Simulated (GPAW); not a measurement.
**Near-edge structure at the O K edge of BaVO3 (Pm-3m)**

What does one-electron theory with a core hole give for the O K edge of BaVO3 (Pm-3m)?

Program: GPAW 26.7.0. Level of theory: X-ray absorption from dipole matrix elements to empty bands, plane-wave PAW LDA. Results are calculated unless marked as measured.

## 1. The structure

Symmetry: Pm-3m, No. 221, cubic system. Conventional cell: a = 3.982 Å, b = 3.982 Å, c = 3.982 Å, α = 90.00°, β = 90.00°, γ = 90.00°. Ba has 12 O at 2.82 Å nearest. Nearest to V lie 6 O at 1.99 Å. Nearest to O lie 2 V at 1.99 Å and 4 Ba at 2.82 Å. Farther neighbours and most contacts between anions are not listed.

As a file:

```xyz
5
Lattice="3.9825 0.0000 0.0000 0.0000 3.9825 0.0000 0.0000 0.0000 3.9825" Properties=species:S:1:pos:R:3 pbc="T T T"
Ba    0.0000    0.0000    0.0000
V     1.9912    1.9912    1.9912
O     1.9912    1.9912    0.0000
O     0.0000    1.9912    1.9912
O     1.9912    0.0000    1.9912
```

## 2. Ground state of the crystal

The ground state comes first: it tells whether the system has a gap, which decides how the excited electron is treated.

scf.py reads:

```python
import numpy as np
from ase import Atoms
from ase.parallel import parprint, paropen
from gpaw import GPAW, PW, FermiDirac, Mixer, MixerDif, setup_paths
from gpaw.test import gen
setup_paths.insert(0, '.')
gen('O', name='nch1s', xcname='LDA', corehole=(1, 0, 0), write_xml=True)
from gpaw.mpi import world
world.barrier()

atoms = Atoms('BaVO3',
    cell=[[3.982485, 0, 0],
     [0, 3.982485, 0],
     [0, 0, 3.982485]],
    scaled_positions=[[0, 0, 0],
     [0.5, 0.5, 0.5],
     [0.5, 0.5, 0],
     [0, 0.5, 0.5],
     [0.5, 0, 0.5]],
    magmoms=[0.0, 2.0, 0.0, 0.0, 0.0],
    pbc=True)
atoms.calc = calc = GPAW(legacy_gpaw=True, mode=PW(500), xc='LDA', setups={2: 'nch1s'},
    kpts={'size': (6, 6, 6), 'gamma': True}, occupations=FermiDirac(0.05),
    charge=0, mixer=MixerDif(0.05, 8, 50), maxiter=150,
    convergence={'density': 0.0001}, txt='scf.txt')
energy = atoms.get_potential_energy() + calc.get_reference_energy()
ef = calc.get_fermi_level()
out = dict(energy=energy, fermi=ef, forces=atoms.get_forces().tolist(), magmoms=atoms.get_magnetic_moments().tolist())
parprint(f'all-electron energy {energy:.4f} eV, Fermi level {ef:.4f} eV')
ev = np.array([[calc.get_eigenvalues(k, s) for k in range(len(calc.get_ibz_k_points()))] for s in range(calc.get_number_of_spins())])
out['homo'], out['lumo'], out['counts'] = ev[ev < ef].max(), ev[ev > ef].min(), sorted(set((ev < ef).sum((0, 2)).tolist()))
out['filled'] = (ev[:, 0] < ef).sum(1).tolist()
import json
with paropen('out.json', 'w') as f:
    json.dump(out, f)
```

On the command line:

```sh
> OMP_NUM_THREADS=1 mpirun -n 4 gpaw python scf.py
```

Numbers of over 12 decimals in the logs are rounded to 6 here.

What it wrote:

```text
Input parameters:
  convergence: {density: 0.0001}
  kpts: {gamma: True,
         size: (6, 6, 6)}
  maxiter: 150
  mixer: {backend: pulay,
          beta: 0.05,
          method: difference,
          nmaxold: 8,
          weight: 50}
  mode: {ecut: 500.0,
         name: pw}
  occupations: {fixmagmom: False,
                name: fermi-dirac,
                width: 0.05}
  setups: {2: nch1s}

Initialize ...

[... PAW data sets ...]

Reference energy: -252959.099592  # eV

Spin-polarized calculation.
Initial magnetic moment: 2.000000

[... convergence settings ...]
Symmetries present (total): 16
  [... symmetry matrices ...]

216 k-points: 6 x 6 x 6 Monkhorst-Pack grid + [1/12,1/12,1/12]
40 k-points in the irreducible part of the Brillouin zone
       k-points in crystal coordinates                weights
   0:     0.00000000    0.00000000    0.00000000          1/216
   1:     0.00000000    0.00000000    0.16666667          2/216
   2:     0.00000000    0.00000000    0.33333333          2/216
   3:     0.00000000    0.00000000    0.50000000          1/216
   4:     0.16666667    0.00000000    0.00000000          4/216
   5:     0.16666667    0.00000000    0.16666667          8/216
   6:     0.16666667    0.00000000    0.33333333          8/216
   7:     0.16666667    0.00000000    0.50000000          4/216
   8:     0.16666667    0.16666667    0.00000000          4/216
   9:     0.16666667    0.16666667    0.16666667          8/216
          ...
  39:     0.50000000    0.50000000    0.50000000          1/216

Wave functions: Plane wave expansion
  Cutoff energy: 500.000 eV
  Number of coefficients (min, max): 1568, 1628
  Pulay-stress correction: 0.000000 eV/Ang^3 (de/decut=0.000000)
  Using FFTW library
  Wavefunction extrapolation:
    Improved wavefunction reuse through dual PAW basis

Occupation numbers: Fermi-Dirac:
  width: 0.0500  # eV

Eigensolver
   Davidson(niter=2)

Densities:
  Coarse grid: 21*21*21 grid
  Fine grid: 42*42*42 grid
  Total Charge: 0.000000

Density mixing:
  Method: difference
  Backend: pulay
  Linear mixing parameter: 0.05
  old densities: 8
  Width of damping distribution: 1.1
  Damping of long wavelength oscillations: 50

[... Hamiltonian set-up ...]
Number of atoms: 5
Number of atomic orbitals: 30
Number of bands in calculation: 30
Number of valence electrons: 41
Bands to converge: occupied

... initialized

Initializing position-dependent things.

Density initialized from atomic densities
Creating initial wave functions:
  30 bands from LCAO basis set

Positions:
   0 Ba     0.000000    0.000000    0.000000    ( 0.0000,  0.0000,  0.0000)
   1 V      1.991243    1.991243    1.991243    ( 0.0000,  0.0000,  2.0000)
   2 O      1.991243    1.991243    0.000000    ( 0.0000,  0.0000,  0.0000)
   3 O      0.000000    1.991243    1.991243    ( 0.0000,  0.0000,  0.0000)
   4 O      1.991243    0.000000    1.991243    ( 0.0000,  0.0000,  0.0000)

Unit cell:
           periodic     x           y           z      points  spacing
  1. axis:    yes    3.982485    0.000000    0.000000    21     0.1896
  2. axis:    yes    0.000000    3.982485    0.000000    21     0.1896
  3. axis:    yes    0.000000    0.000000    3.982485    21     0.1896

  Lengths:   3.982485   3.982485   3.982485
  Angles:   90.000000  90.000000  90.000000

Effective grid spacing dv^(1/3) = 0.1896

iter:   1   -46.316202                   +2.0078
iter:   2   -44.939388   -0.95  -1.03    +1.3022
iter:   3   -42.356646   -0.86  -1.11    +0.8005
iter:   4   -42.350491   -2.17  -1.48    +0.4935
iter:   5   -42.553314   -1.64  -1.47    +0.4672
iter:   6   -42.237443   -1.96  -1.64    +0.4591
iter:   7   -42.229368   -3.34  -2.16    +0.4419
iter:   8   -42.236844c  -2.57  -2.21    +0.3562
iter:   9   -42.231785c  -4.27  -2.42    +0.3219
iter:  10   -42.231373c  -4.43  -2.48    +0.2486
iter:  11   -42.222539c  -3.14  -2.48    +0.1637
iter:  12   -42.221975c  -4.53  -2.76    +0.1407
iter:  13   -42.225579c  -3.88  -2.99    +0.1428
iter:  14   -42.221242c  -3.83  -2.72    +0.1313
iter:  15   -42.221454c  -4.68  -3.90    +0.0779
iter:  16   -42.221275c  -5.24  -4.23c   +0.1258
iter:  17   -42.221220c  -5.86  -4.05c   +0.1353
iter:  18   -42.221411c  -5.38  -3.93    +0.0950
iter:  19   -42.221512c  -4.48  -3.94    -0.0050
iter:  20   -42.221507c  -5.34  -4.29c   -0.0204
iter:  21   -42.221510c  -6.44  -4.91c   -0.0158
iter:  22   -42.221511c  -6.84  -4.89c   -0.0093
iter:  23   -42.221512c  -7.42c -4.94c   -0.0063

Converged after 23 iterations.

Dipole moment: (0.000000, -0.000000, -0.000000) |e|*Ang

Total magnetic moment: (0.000000, 0.000000, -0.006337)
Local magnetic moments:
   0 Ba ( 0.000000,  0.000000,  0.000004)
   1 V  ( 0.000000,  0.000000, -0.006063)
   2 O  ( 0.000000,  0.000000,  0.000113)
   3 O  ( 0.000000,  0.000000,  0.000112)
   4 O  ( 0.000000,  0.000000,  0.000112)

Energy contributions relative to reference atoms: (reference = -252959.099592)

Kinetic:         +9.444569
Potential:      -13.206636
External:        +0.000000
XC:             -38.517513
Entropy (-ST):   -0.018502
Local:           +0.067319
SIC:             +0.000000
--------------------------
Free energy:    -42.230763
Extrapolated:   -42.221512

Spin contamination: 0.000426 electrons
Showing only first 2 kpts
                      Up                     Down
 Kpt  Band  Eigenvalues  Occupancy  Eigenvalues  Occupancy
  0    18      6.94255    1.00000      6.94270    1.00000
  0    19      6.94255    1.00000      6.94270    1.00000
  0    20      8.05140    1.00000      8.04564    1.00000
  0    21      8.05140    1.00000      8.04564    1.00000

  1    18      6.71955    1.00000      6.71940    1.00000
  1    19      6.71955    1.00000      6.71940    1.00000
  1    20      8.07717    1.00000      8.07137    1.00000
  1    21      8.60623    0.99089      8.60122    0.99175

Fermi level: 8.84069

No gap
No difference between direct/indirect transitions

Forces in eV/Ang:
  0 Ba    0.00000    0.00000    0.00000
  1 V     0.00000    0.00000    0.00000
  2 O    -0.00000    0.00000    0.00000
  3 O     0.00000   -0.00000    0.00000
  4 O    -0.00000    0.00000    0.00000
Scalar-relativistic atomic LDA calculation for O (Oxygen, Z=8)
Core hole in 1s state (1s occupation: 2.0)
300 radial gridpoints.
|------------------------------------------------|
|------------------------------------------------|
[... the atom generator's iteration count ...]

Energy contributions:
-------------------------
Kinetic:      +74.266897
XC:            -7.772280
Potential:   -141.018865
-------------------------
Total:        -74.524248

state      eigenvalue         ekin         rmax
-----------------------------------------------
1s^2.0 :   -18.772897    28.821965        0.130
2s^2.0 :    -0.872866     3.204810        0.874
2p^4.0 :    -0.337925     2.553337        0.813
-----------------------------------------------
(units: Bohr and Hartree)

Generating PAW setup
Kinetic energy of the core from tauc = 57.689706
Cutoffs:
rc(s)=1.300
rc(p)=1.130
rc(d)=1.170
rc(vbar)=1.300
rc(comp)=1.260
rc(nct)=1.300

Kinetic energy of the core states: 57.643930
Charge: 0.0
Core electrons: 2.0
Valence electrons: 6.0
Pseudo-core charge: 0.000776
Shape function alpha=6.299
Pseudo-electron charge 5.666261
state    eigenvalue         norm
--------------------------------
2s(2) :    -0.872866     1.079797
*s    :     0.127134
2p(4) :    -0.337925     0.876472
*p    :     0.662075
*d    :     0.000000
--------------------------------

Diagonalizing with gridspacing h=0.050

state   all-electron     PAW
-------------------------------
2s:      -0.872866    -0.873954
2p:      -0.337925    -0.341740
*d:                    0.050276
*f:                    0.077289
-------------------------------
all-electron energy -253001.3211 eV, Fermi level 8.8407 eV
```

Wall time 35 s (4 MPI ranks of Arm Neoverse V1, shared host); peak memory 0.24 GiB; 2.3 min of CPU time.

The mesh shows no gap, so the system is treated as a metal and the core electron is put at the Fermi level (neutral cell).

## 3. Reference energy of the supercell

The photon energy needs a difference of total energies, so the cell and mesh of the coming hole run are first run without a hole.

scf.py: that of step 2 with these lines changed.

```diff
@@ -10,15 +10,20 @@
 
-atoms = Atoms('BaVO3',
-    cell=[[3.982485, 0, 0],
-     [0, 3.982485, 0],
-     [0, 0, 3.982485]],
+atoms = Atoms('Ba2V2O6',
+    cell=[[3.982485, 0, 3.982485],
+     [0, 3.982485, 3.982485],
+     [-3.982485, 0, 3.982485]],
     scaled_positions=[[0, 0, 0],
+     [0.5, 0, 0.5],
+     [0.25, 0.5, 0.75],
+     [0.75, 0.5, 0.25],
+     [0, 0.5, 0.5],
+     [0.5, 0.5, 0],
+     [0, 0.5, 0],
      [0.5, 0.5, 0.5],
-     [0.5, 0.5, 0],
-     [0, 0.5, 0.5],
-     [0.5, 0, 0.5]],
-    magmoms=[0.0, 2.0, 0.0, 0.0, 0.0],
+     [0.5, 0, 0],
+     [0, 0, 0.5]],
+    magmoms=[0.0, 0.0, 2.0, 2.0, 0.0, 0.0, 0.0, 0.0, 0.0, 0.0],
     pbc=True)
-atoms.calc = calc = GPAW(legacy_gpaw=True, mode=PW(500), xc='LDA', setups={2: 'nch1s'},
-    kpts={'size': (6, 6, 6), 'gamma': True}, occupations=FermiDirac(0.05),
+atoms.calc = calc = GPAW(legacy_gpaw=True, mode=PW(500), xc='LDA', setups={4: 'nch1s'},
+    kpts={'size': (4, 4, 4), 'gamma': True}, occupations=FermiDirac(0.1),
     charge=0, mixer=MixerDif(0.05, 8, 50), maxiter=150,
```

What it wrote:

```text
Input parameters:
  convergence: {density: 0.0001}
  kpts: {gamma: True,
         size: (4, 4, 4)}
  maxiter: 150
  mixer: {backend: pulay,
          beta: 0.05,
          method: difference,
          nmaxold: 8,
          weight: 50}
  mode: {ecut: 500.0,
         name: pw}
  occupations: {fixmagmom: False,
                name: fermi-dirac,
                width: 0.1}
  setups: {4: nch1s}

Initialize ...

[...]
2s(2) :    -0.872866     1.079797
*s    :     0.127134
2p(4) :    -0.337925     0.876472
*p    :     0.662075
*d    :     0.000000
--------------------------------

Diagonalizing with gridspacing h=0.050

state   all-electron     PAW
-------------------------------
2s:      -0.872866    -0.873954
2p:      -0.337925    -0.341740
*d:                    0.050276
*f:                    0.077289
-------------------------------
all-electron energy -506002.6424 eV, Fermi level 8.8714 eV
[key lines of the parts left out:]
Converged after 19 iterations.
Dipole moment: (-0.000000, -0.000000, -0.000000) |e|*Ang
Free energy:    -84.503898
Fermi level: 8.87145
```

Wall time 68 s (4 MPI ranks); peak memory 0.37 GiB; 4.5 min of CPU time.

Reference energy: -506002.642 eV with the cores included.

(Part 1 of 2 ends here.)

[Banner, clock and machine lines of the logs are left out without a mark of their own.]

[Logs are printed without paths, hosts, clocks, repeated set-up lines and the standing remarks that a program may print on its own settings, such as how far it seeks lower states.]

[Hosts, paths, dates, database ids (printed as entryN), source tags and the programs' standing remarks are cut or masked in the printed files.]

[Lists of maxima count a maximum above −3 eV only where it reaches 4 % of the highest in the window and stands out from its surroundings by 2 % of it (1.5 % where it reaches 55 %); shoulders and weaker maxima are passed over, and of the rest the first, up to two pre-edge ones and the few strongest are named.]

[This study's Quantum ESPRESSO runs used version 7.5.]
